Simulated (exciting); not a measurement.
# S K-edge absorption of BaS, all-electron BSE

How far do the exchange and direct terms reshape the S K edge of BaS?

Program: exciting sodium. Level of theory: X-ray absorption, core-level Bethe-Salpeter equation, exchange and statically screened direct term, Tamm-Dancoff, all-electron LAPW+lo PBE. Results are calculated unless marked as measured.

## (1) Set-up

It takes space group Fm-3m (No. 225, cubic). Conventional cell: a = 6.388 Å, b = 6.388 Å, c = 6.388 Å, α = 90.00°, β = 90.00°, γ = 90.00°. Ba has 6 S at 3.19 Å nearest. S has 6 Ba at 3.19 Å nearest. Farther neighbours and most contacts between anions are not listed.

Structure file:

```xyz
2
Lattice="0.0000 3.1938 3.1938 3.1938 0.0000 3.1938 3.1938 3.1938 0.0000" Properties=species:S:1:pos:R:3 pbc="T T T"
Ba    0.0000    0.0000    0.0000
S     3.1938    3.1938    3.1938
```

Differences between curves are given as r.m.s. difference over r.m.s. height.

## (2) Ground state

The species files are the program's own, with muffin-tin radii set in the input.

File input.xml:

```
<input>
  <title>BaS</title>
  <structure speciespath="." autormt="false" epslat="1.0e-5">
    <crystal>
      <basevect>0.0000000000 6.0353128094 6.0353128094</basevect>
      <basevect>6.0353128094 0.0000000000 6.0353128094</basevect>
      <basevect>6.0353128094 6.0353128094 0.0000000000</basevect>
    </crystal>
    <species speciesfile="Ba.xml" rmt="2.464">
      <atom coord="0.0000000000 0.0000000000 0.0000000000"/>
    </species>
    <species speciesfile="S.xml" rmt="2.300">
      <atom coord="0.5000000000 0.5000000000 0.5000000000"/>
    </species>
  </structure>
  <groundstate do="fromscratch" xctype="GGA_PBE" ngridk="4 4 4" rgkmax="7" gmaxvr="14" nempty="8" swidth="0.001" maxscl="100" epsengy="1e-5"/>
</input>
```

The run is started by

```console
$ OMP_NUM_THREADS=1 mpirun -n 2 exciting
```

Output:

```text
EXCITING SODIUM started
********************************************************************************
* Ground-state run starting from atomic densities                              *
********************************************************************************
+ Starting initialization                                                      +
 Lattice vectors (cartesian) :
      0.0000000000      6.0353128094      6.0353128094
      6.0353128094      0.0000000000      6.0353128094
      6.0353128094      6.0353128094      0.0000000000
 Reciprocal lattice vectors (cartesian) :
     -0.5205351823      0.5205351823      0.5205351823
      0.5205351823     -0.5205351823      0.5205351823
      0.5205351823      0.5205351823     -0.5205351823
 Unit cell volume                           :     439.6725467024
 Brillouin zone volume                      :       0.5641703475
 Species :    1 (Ba)
     parameters loaded from                 :    Ba.xml
     name                                   :    barium
     nuclear charge                         :     -56.00000000
     electronic charge                      :      56.00000000
     atomic mass                            :  250331.80700000
     muffin-tin radius                      :       2.46400000
     # of radial points in muffin-tin       :     600
     atomic positions (lattice) :
       1 :   0.00000000  0.00000000  0.00000000
 Species :    2 (S)
     parameters loaded from                 :    S.xml
     name                                   :    sulphur
     nuclear charge                         :     -16.00000000
     electronic charge                      :      16.00000000
     atomic mass                            :   58452.74216000
     muffin-tin radius                      :       2.30000000
     # of radial points in muffin-tin       :     300
     atomic positions (lattice) :
       1 :   0.50000000  0.50000000  0.50000000
 Total number of atoms per unit cell        :       2
 Spin treatment                             :    spin-unpolarised
 Number of Bravais lattice symmetries       :      48
 Number of crystal symmetries               :      48
 k-point grid                               :       4    4    4
 Total number of k-points                   :       8
 k-point set is reduced with crystal symmetries
 R^MT_min * |G+k|_max (rgkmax)              :       7.00000000
 Species with R^MT_min                      :       2 (S)
 Maximum |G+k| for APW functions            :       3.04347826
 Maximum |G| for potential and density      :      14.00000000
 G-vector grid sizes                        :      40    40    40
 Total number of G-vectors                  :   20275
 Maximum angular momentum used for
     APW functions                          :       8
     computing H and O matrix elements      :       8
     potential and density                  :       8
     inner part of muffin-tin               :       2
 Total nuclear charge                       :     -72.00000000
 Total electronic charge                    :      72.00000000
 Total core charge                          :      46.00000000
 Total valence charge                       :      26.00000000
 Number of empty states                     :       8
 Total number of valence states             :      22
 Maximum Hamiltonian size                   :     241
 Maximum number of plane-waves              :     222
 Total number of local-orbitals             :      19
 Exchange-correlation type                  :      20
     Perdew-Burke-Ernzerhof, Phys. Rev. Lett. 77, 3865 (1996)
     Generalised gradient approximation (GGA)
 Smearing scheme                            :    Gaussian
 Smearing width                             :       0.00100000
 Using multisecant Broyden potential mixing
+ Ending initialization                                                        +
********************************************************************************
* Groundstate module started                                                   *
********************************************************************************
 Output level for this task is set to normal
+ Self-consistent loop started                                                 +
 Density and potential initialised from atomic data
+ SCF iteration number :    1                                                  +
 Total energy                               :     -8539.57363247
 _______________________________________________________________
 Fermi energy                               :         0.15974762
 Kinetic energy                             :      9089.67141092
 Coulomb energy                             :    -17405.03580388
 Exchange energy                            :      -220.53512064
 Correlation energy                         :        -3.67411887
 DOS at Fermi energy (states/Ha/cell)       :         0.00000000
 Electron charges :
     core                                   :        46.00000000
     core leakage                           :         0.00009242
     valence                                :        26.00000000
     interstitial                           :         3.97337888
     charge in muffin-tin spheres :
                  atom     1    Ba          :        52.85267512
                  atom     2     S          :        15.17394600
     total charge in muffin-tins            :        68.02662112
     total charge                           :        72.00000000
 Estimated fundamental gap                  :         0.11739451
        valence-band maximum at    1      0.0000  0.0000  0.0000
     conduction-band minimum at    7      0.5000  0.5000  0.0000
[... further iterations ...]
| Convergence targets achieved. Performing final SCF iteration                 +
 Total energy                               :     -8538.73808258
 _______________________________________________________________
 Fermi energy                               :         0.18739576
 Kinetic energy                             :      9089.20888644
 Coulomb energy                             :    -17403.86913691
 Exchange energy                            :      -220.40089995
 Correlation energy                         :        -3.67693216
 DOS at Fermi energy (states/Ha/cell)       :         0.00000000
 Electron charges :
     core                                   :        46.00000000
     core leakage                           :         0.00009303
     valence                                :        26.00000000
     interstitial                           :         4.23147990
     charge in muffin-tin spheres :
                  atom     1    Ba          :        52.94333864
                  atom     2     S          :        14.82518146
     total charge in muffin-tins            :        67.76852010
     total charge                           :        72.00000000
 Estimated fundamental gap                  :         0.08093181
        valence-band maximum at    1      0.0000  0.0000  0.0000
     conduction-band minimum at    7      0.5000  0.5000  0.0000
+ Self-consistent loop stopped                                                 +
 STATE.OUT is written
********************************************************************************
* Groundstate module stopped                                                   *
********************************************************************************
 Total time spent (seconds)                 :        21.78
- CAUTION! Warnings have been written in file WARNING.OUT !                    -
| EXCITING SODIUM stopped                                                      =
```

The job ended after 22 s (2 MPI ranks of Arm Neoverse V1, shared host).

The warnings file holds hints only, no warning.

The mesh shows a gap of 2.20 eV. Core levels (Dirac, from the valence top):

```
atom  level  energy (eV)
   S  1s1/2      -2397.0
   S  2s1/2       -203.1
   S  2p1/2       -148.7
   S  2p3/2       -147.5
```

## (3) A richer basis for the empty states

Each species file gets more local orbitals, built from u and its energy derivative at 0.15 Ha and u at 0.9 Ha.

input.xml is that of step 2.

File SPECIES.xml, added lines:

```
<lo l="L">  <!-- L = 0, 1, 2, and 3 from Cs on -->
  <wf matchingOrder="0" trialEnergy="0.1500" searchE="false"/>
  <wf matchingOrder="1" trialEnergy="0.1500" searchE="false"/>
  <wf matchingOrder="0" trialEnergy="0.9000" searchE="false"/>
</lo>
```

The run is started by

```console
$ OMP_NUM_THREADS=1 mpirun -n 2 exciting
```

Output:

```text
EXCITING SODIUM started
********************************************************************************
* Ground-state run starting from atomic densities                              *
********************************************************************************
+ Starting initialization                                                      +
[... lattice and species ...]
 Spin treatment                             :    spin-unpolarised
 Number of Bravais lattice symmetries       :      48
[...]
+ Self-consistent loop stopped                                                 +
 STATE.OUT is written
********************************************************************************
* Groundstate module stopped                                                   *
********************************************************************************
 Total time spent (seconds)                 :        18.31
- CAUTION! Warnings have been written in file WARNING.OUT !                    -
| EXCITING SODIUM stopped                                                      =
[key lines of the parts left out:]
Total energy                               :     -8538.73855516
Fermi energy                               :         0.18771685
```

It took 20 s on 2 MPI ranks.

Against the first ground state the total energy moves by -6 meV an atom and the gap by 0.00 eV.

(Continued in part 2 of 3.)

[Banner, clock and machine lines of the logs are left out without a mark of their own.]

[Logs are printed without paths, hosts, clocks, repeated set-up lines and the standing remarks that a program may print on its own settings, such as how far it seeks lower states.]

[Hosts, paths, dates, database ids (printed as entryN), source tags and the programs' standing remarks are cut or masked in the printed files.]
